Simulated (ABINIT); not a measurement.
# A GW run on TlSe (I4/mcm) in ABINIT, with inputs changed, part 2 of 3

What do changed inputs do to GW on TlSe (I4/mcm)?

ABINIT 10.8.3; LDA and many-body steps on it, plane waves. Known limits of the many-body steps: not at the basis limit; model gap, bands may invert with spin-orbit coupling; no spin-orbit coupling; coarse k mesh.

So far. Step 3 (Base): The gap on the mesh goes from 0.45 eV to 0.77 eV, a correction of +0.32 eV. Step 5 (Broadening of the poles): Against G0W0 in ABINIT (2×2×2 mesh, 228 bands, screening to 108.8 eV, Godby-Needs plasmon pole), the gap moves by +0.000 eV.

### Step 6. Fewer bands in the self-energy

Level of this step: G0W0 on LDA, plane waves, norm-conserving pseudopotentials (ABINIT).

run.abi

```
acell 3*1.0 Angstrom
rprim 
  -4.010000000000 4.010000000000 3.485500000000
  4.010000000000 -4.010000000000 3.485500000000
  4.010000000000 4.010000000000 -3.485500000000
ntypat 2
znucl 81 34
natom 8
typat 1 1 1 1 2 2 2 2
xred 
  0.250000000000 0.250000000000 0.000000000000
  0.750000000000 0.750000000000 0.000000000000
  0.750000000000 0.250000000000 0.500000000000
  0.250000000000 0.750000000000 0.500000000000
  0.678400000000 0.178400000000 0.856800000000
  0.178400000000 0.321600000000 0.500000000000
  0.321600000000 0.821600000000 0.143200000000
  0.821600000000 0.678400000000 0.500000000000
pp_dirpath "pseudos"
pseudos "Tl.upf, Se.upf"
ecut 48
ngkpt 2 2 2
nshiftk 1
shiftk 0 0 0
kptopt 1
chksymbreak 0
istwfk *1
occopt 1
irdwfk 1
optdriver 4
nband 110
gwcalctyp 0
ecutsigx 48
symsigma 1
nkptgw 2
kptgw 
  0.5000000000 0.5000000000 0.5000000000
  0.0000000000 0.0000000000 0.0000000000
bdgw 
  89 92
  89 92
ecuteps 4
irdscr 1
ppmodel 1
indata_prefix "in"
outdata_prefix "out"
tmpdata_prefix "tmp"
```

Started as:

```
$ OMP_NUM_THREADS=1 mpirun -n 16 abinit run.abi > log
```

The log of the run:

```text
.Version 10.8.3 of ABINIT. v10.8.2 released Aug 2026.

 Symmetries : space group I4/m c m (#140); Bravais tI (body-center tetrag.)
[... echo of the input left out ...]
== DATASET  1 ==================================================================
-   mpi_nproc: 16, omp_nthreads: 1 (-1 if OMP is not activated)

--- !DatasetInfo
iteration_state: {dtset: 1, }
dimensions: {natom: 8, nkpt: 4, mband: 110, nsppol: 1, nspinor: 1, nspden: 1, mpw: 24073, }
cutoff_energies: {ecut:  48.0, pawecutdg:  -1.0, }
electrons: {nelect:   1.80000000E+02, charge:   0.00000000E+00, occopt:   1.00000000E+00, tsmear:   1.00000000E-02, }

 SIGMA: Calculation of the GW corrections

 Based on a program developped by R.W. Godby, V. Olevano, G. Onida, and L. Reining.
 Incorporated in ABINIT by V. Olevano, G.-M. Rignanese, and M. Torrent.
.Using double precision arithmetic ; gwpc =  8

[... cell and pseudopotentials left out ...]
--------------------------------------------------------------------------------

 ==== K-mesh for the wavefunctions ====
 Number of points in the irreducible wedge :     4
[... list of points left out ...]
 Together with 16 symmetry operations and time-reversal symmetry
 yields     8 points in the full Brillouin Zone.

 ==== Q-mesh for screening function ====
 Number of points in the irreducible wedge :     4
[... list of points left out ...]
 Together with 16 symmetry operations and time-reversal symmetry
 yields     8 points in the full Brillouin Zone.

 vcoul_init : cutoff-mode = AUXILIARY_FUNCTION
 q-points for optical limit:   1
     1)      0.000010    0.000020    0.000030
 setmesh: FFT mesh size selected  =    72x   72x   72
          total number of points  =       373248

 Number of electrons calculated from density =  180.0000; Expected =  180.0000
[...]
number of omega for Sigma on real axis              0
 max omega for Sigma on real axis  [eV]           0.00
 zcut for avoiding poles [eV]                     0.10

 EPSILON^-1 parameters (SCR file):
 dimension of the eps^-1 matrix on file            585
 dimension of the eps^-1 matrix used               585
 number of plane-waves for wavefunctions         24073
 number of bands                                   228
 number of q-points in IBZ                           4
 number of frequencies                               2
 number of real frequencies                          1
 number of imag frequencies                          1

 matrix elements of self-energy operator (all in [eV])

 Perturbative Calculation

--- !SelfEnergy_ee
iteration_state: {dtset: 1, }
kpoint     : [   0.500,    0.500,    0.500, ]
spin       : 1
KS_gap     :    0.448
QP_gap     :    0.616
Delta_QP_KS:    0.169
data: !SigmaeeData |
     Band     E0 <VxcDFT>   SigX SigC(E0)      Z dSigC/dE  Sig(E)    E-E0       E
       89   5.364 -14.204 -16.189   3.786   0.809  -0.236 -12.747   1.457   6.821
       90   6.393 -14.987 -15.973   2.997   0.823  -0.215 -13.332   1.655   8.048
       91   6.841 -10.718  -6.866  -1.695   0.845  -0.183  -8.894   1.824   8.664
[...]
--- !SelfEnergy_ee
iteration_state: {dtset: 1, }
kpoint     : [   0.000,    0.000,    0.000, ]
spin       : 1
KS_gap     :    1.943
QP_gap     :    2.820
Delta_QP_KS:    0.877
data: !SigmaeeData |
     Band     E0 <VxcDFT>   SigX SigC(E0)      Z dSigC/dE  Sig(E)    E-E0       E
[...]
91   7.350 -14.219 -10.446  -1.015   0.829  -0.206 -11.932   2.287   9.637
       92   8.023 -15.212 -10.948  -1.103   0.822  -0.216 -12.613   2.599  10.622

== END DATASET(S) ==============================================================
================================================================================

 -outvars: echo values of variables after computation  --------
           etotal      0.0000000000E+00
            nband         110
             nkpt           4
          spgroup         140
 [... the other variables as echoed above ...]

 Calculation completed.
```

It took 18 s on 16 MPI ranks of Arm Neoverse N1, shared host; peak memory 7.7 GiB.

Numbers from this step:

```yaml
g0w0_gap_on_the_points_computed: 0.6160 eV
starting_gap_on_the_mesh: 0.4476 eV
k_of_the_valence_top: 0.5, 0.5, 0.5
k_of_the_conduction_bottom: 0.5, 0.5, 0.5
z_at_the_valence_top: 0.823
z_at_the_conduction_bottom: 0.845
least_direct_g0w0_gap_on_the_computed_points: 0.6160 eV
```

### Step 7. No symmetry in the self-energy

Edit run.abi of step 6 so:

```diff
@@ -30,6 +30,6 @@
 optdriver 4
-nband 110
+nband 228
 gwcalctyp 0
 ecutsigx 48
-symsigma 1
+symsigma 0
 nkptgw 2
```

The log of the run:

```text
.Version 10.8.3 of ABINIT. v10.8.2 released Aug 2026.

 Symmetries : space group I4/m c m (#140); Bravais tI (body-center tetrag.)
[... echo of the input left out ...]
== DATASET  1 ==================================================================
-   mpi_nproc: 16, omp_nthreads: 1 (-1 if OMP is not activated)

--- !DatasetInfo
iteration_state: {dtset: 1, }
dimensions: {natom: 8, nkpt: 4, mband: 228, nsppol: 1, nspinor: 1, nspden: 1, mpw: 24073, }
cutoff_energies: {ecut:  48.0, pawecutdg:  -1.0, }
[...]
Band     E0 <VxcDFT>   SigX SigC(E0)      Z dSigC/dE  Sig(E)    E-E0       E
[...]
91   7.350 -14.219 -10.446  -2.287   0.809  -0.236 -13.017   1.202   8.552
       92   8.023 -15.212 -10.948  -2.508   0.800  -0.250 -13.807   1.405   9.428

== END DATASET(S) ==============================================================
================================================================================

 -outvars: echo values of variables after computation  --------
           etotal      0.0000000000E+00
            nband         228
             nkpt           4
          spgroup         140
 [... the other variables as echoed above ...]

 Calculation completed.
```

Elapsed: 43 s, on 16 MPI ranks; peak memory 7.9 GiB; 12 min of CPU time.

Numbers from this step:

```
G0W0 gap on the points computed              : 0.7710 eV
starting gap on the mesh                     : 0.4476 eV
k of the valence top                         : 0.5, 0.5, 0.5
k of the conduction bottom                   : 0.5, 0.5, 0.5
least direct G0W0 gap on the computed points : 0.7710 eV
```

Against G0W0 in ABINIT (2×2×2 mesh, 228 bands, screening to 108.8 eV, Godby-Needs plasmon pole), the gap moves by +0.000 eV.

### Step 8. Smaller part of the screening matrix

Edit run.abi of step 7 so:

```diff
@@ -33,3 +33,3 @@
 ecutsigx 48
-symsigma 0
+symsigma 1
 nkptgw 2
@@ -41,3 +41,3 @@
   89 92
-ecuteps 4
+ecuteps 2
 irdscr 1
```

The log of the run:

```text
.Version 10.8.3 of ABINIT. v10.8.2 released Aug 2026.

 Symmetries : space group I4/m c m (#140); Bravais tI (body-center tetrag.)
[... echo of the input left out ...]
== DATASET  1 ==================================================================
-   mpi_nproc: 16, omp_nthreads: 1 (-1 if OMP is not activated)

--- !DatasetInfo
iteration_state: {dtset: 1, }
dimensions: {natom: 8, nkpt: 4, mband: 228, nsppol: 1, nspinor: 1, nspden: 1, mpw: 24073, }
cutoff_energies: {ecut:  48.0, pawecutdg:  -1.0, }
electrons: {nelect:   1.80000000E+02, charge:   0.00000000E+00, occopt:   1.00000000E+00, tsmear:   1.00000000E-02, }

 SIGMA: Calculation of the GW corrections

 Based on a program developped by R.W. Godby, V. Olevano, G. Onida, and L. Reining.
 Incorporated in ABINIT by V. Olevano, G.-M. Rignanese, and M. Torrent.
.Using double precision arithmetic ; gwpc =  8

[... cell and pseudopotentials left out ...]
--------------------------------------------------------------------------------

 ==== K-mesh for the wavefunctions ====
 Number of points in the irreducible wedge :     4
[... list of points left out ...]
 Together with 16 symmetry operations and time-reversal symmetry
 yields     8 points in the full Brillouin Zone.

 ==== Q-mesh for screening function ====
 Number of points in the irreducible wedge :     4
[... list of points left out ...]
 Together with 16 symmetry operations and time-reversal symmetry
 yields     8 points in the full Brillouin Zone.

 vcoul_init : cutoff-mode = AUXILIARY_FUNCTION
 q-points for optical limit:   1
     1)      0.000010    0.000020    0.000030
 setmesh: FFT mesh size selected  =    72x   72x   72
          total number of points  =       373248

 Number of electrons calculated from density =  180.0000; Expected =  180.0000
[...]
number of omega for Sigma on real axis              0
 max omega for Sigma on real axis  [eV]           0.00
 zcut for avoiding poles [eV]                     0.10

 EPSILON^-1 parameters (SCR file):
 dimension of the eps^-1 matrix on file            585
 dimension of the eps^-1 matrix used               193
 number of plane-waves for wavefunctions         24073
 number of bands                                   228
 number of q-points in IBZ                           4
 number of frequencies                               2
 number of real frequencies                          1
 number of imag frequencies                          1

 matrix elements of self-energy operator (all in [eV])

 Perturbative Calculation

--- !SelfEnergy_ee
iteration_state: {dtset: 1, }
kpoint     : [   0.500,    0.500,    0.500, ]
spin       : 1
KS_gap     :    0.448
QP_gap     :    0.689
Delta_QP_KS:    0.242
data: !SigmaeeData |
     Band     E0 <VxcDFT>   SigX SigC(E0)      Z dSigC/dE  Sig(E)    E-E0       E
       89   5.364 -14.204 -16.189   2.560   0.796  -0.257 -13.746   0.458   5.821
       90   6.393 -14.987 -15.973   1.789   0.808  -0.237 -14.338   0.649   7.042
       91   6.841 -10.718  -6.866  -2.776   0.828  -0.208  -9.827   0.891   7.731
[...]
--- !SelfEnergy_ee
iteration_state: {dtset: 1, }
kpoint     : [   0.000,    0.000,    0.000, ]
spin       : 1
KS_gap     :    1.943
QP_gap     :    2.706
Delta_QP_KS:    0.764
data: !SigmaeeData |
     Band     E0 <VxcDFT>   SigX SigC(E0)      Z dSigC/dE  Sig(E)    E-E0       E
[...]
91   7.350 -14.219 -10.446  -2.281   0.813  -0.230 -13.005   1.214   8.564
       92   8.023 -15.212 -10.948  -2.467   0.805  -0.242 -13.765   1.447   9.470

== END DATASET(S) ==============================================================
================================================================================

 -outvars: echo values of variables after computation  --------
           etotal      0.0000000000E+00
            nband         228
             nkpt           4
          spgroup         140
 [... the other variables as echoed above ...]

 Calculation completed.
```

Elapsed: 14 s, on 16 MPI ranks; peak memory 6.7 GiB; 3.6 min of CPU time.

Numbers from this step:

```yaml
g0w0_gap_on_the_points_computed: 0.6890 eV
starting_gap_on_the_mesh: 0.4476 eV
k_of_the_valence_top: 0.5, 0.5, 0.5
k_of_the_conduction_bottom: 0.5, 0.5, 0.5
z_at_the_valence_top: 0.808
z_at_the_conduction_bottom: 0.828
least_direct_g0w0_gap_on_the_computed_points: 0.6890 eV
```

### Step 9. Contour deformation on a plasmon-pole file

Edit run.abi of step 8 so:

```diff
@@ -31,3 +31,3 @@
 nband 228
-gwcalctyp 0
+gwcalctyp 2
 ecutsigx 48
@@ -41,5 +41,4 @@
   89 92
-ecuteps 2
+ecuteps 4
 irdscr 1
-ppmodel 1
 indata_prefix "in"
```

The log of the run:

```text
.Version 10.8.3 of ABINIT. v10.8.2 released Aug 2026.

 Symmetries : space group I4/m c m (#140); Bravais tI (body-center tetrag.)
================================================================================
 Values of the parameters that define the memory need of the present run
     intxc =       0    ionmov =       0      iscf =       7    lmnmax =       6
     lnmax =       6     mgfft =      80  mpssoang =       3    mqgrid =    3343
     natom =       8  nloc_mem =       1    nspden =       1   nspinor =       1
    nsppol =       1      nsym =      16    n1xccc =    2501    ntypat =       2
    occopt =       1   xclevel =       1
-    mband =         228        mffmem =           1         mkmem =           1
       mpw =       24073          nfft =      512000          nkpt =           4
================================================================================
  Rough estimation (10% accuracy) of disk space for files :
================================================================================

--------------------------------------------------------------------------------
------------- Echo of variables that govern the present computation ------------
--------------------------------------------------------------------------------
 -outvars: echo values of preprocessed input variables --------
            acell      1.8897261259E+00  1.8897261259E+00  1.8897261259E+00 Bohr

             bdgw          89      92      89      92
      chksymbreak           0
             ecut      4.80000000E+01 Hartree
          ecuteps      4.00000000E+00 Hartree
         ecutsigx      4.80000000E+01 Hartree
          ecutwfn      4.80000000E+01 Hartree
-          fftalg         312
        gwcalctyp           2
           irdscr           1
[...]
setmesh: FFT mesh size selected  =    72x   72x   72
          total number of points  =       373248

 Number of electrons calculated from density =  180.0000; Expected =  180.0000
 average of density, n =  0.118977
 r_s =    1.2613
 omega_plasma =   33.2726 [eV]

 === KS Band Gaps ===
  >>>> For spin  1
   Minimum direct gap =   0.4476 [eV], located at k-point      :   0.5000  0.5000  0.5000
   Fundamental gap    =   0.4476 [eV], Top of valence bands at :   0.5000  0.5000  0.5000
                                       Bottom of conduction at :   0.5000  0.5000  0.5000
 SIGMA fundamental parameters:
 CONTOUR DEFORMATION
 number of plane-waves for SigmaX                24073
 number of plane-waves for SigmaC and W            585
 number of plane-waves for wavefunctions         24073
 number of bands                                   228
 number of independent spin polarizations            1
 number of spinorial components                      1
 number of k-points in IBZ                           4
 number of q-points in IBZ                           4
 number of symmetry operations                      16
 number of k-points in BZ                            8
 number of q-points in BZ                            8
 number of frequencies for dSigma/dE                 9
 frequency step for dSigma/dE [eV]                0.25
 number of omega for Sigma on real axis              0
 max omega for Sigma on real axis  [eV]           0.00
 zcut for avoiding poles [eV]                     0.10

 EPSILON^-1 parameters (SCR file):
 dimension of the eps^-1 matrix on file            585
 dimension of the eps^-1 matrix used               585
 number of plane-waves for wavefunctions         24073
 number of bands                                   228
 number of q-points in IBZ                           4
 number of frequencies                               2
 number of real frequencies                          1
 number of imag frequencies                          1

 matrix elements of self-energy operator (all in [eV])

 Perturbative Calculation

--- !ERROR
message: |
    Fatal error

--- !ERROR
message: |
    Fatal error

--- from the log ---
Fatal error
```

Elapsed: 10 s, on 16 MPI ranks; peak memory 6.6 GiB.

The run stopped with an error after 10 s.

The fault put into this input: contour deformation on a plasmon-pole file.

(Continued in part 3 of 3.)

[Paths, hosts, dates, memory and timing lines, banners, echoed tables and standing remarks are left out of the program output.]

[Logs are printed without paths, hosts, clocks, repeated set-up lines and the standing remarks that a program may print on its own settings, such as how far it seeks lower states.]

[Runs of the session that timed out or met a known fault of the program may be left out.]

[Hosts, paths, dates, database ids (printed as entryN), source tags and the programs' standing remarks are cut or masked in the printed files.]

[G0W0 gaps are taken among the corrected bands and points alone; a level outside them can change the order at an edge.]

[Where the unnamed code stands beside ABINIT at settings called matched, ABINIT's density can come from a denser mesh and the files from another edition; pairs whose starting gaps differed by over 0.03 eV were left out, so agreement reads better than it is.]
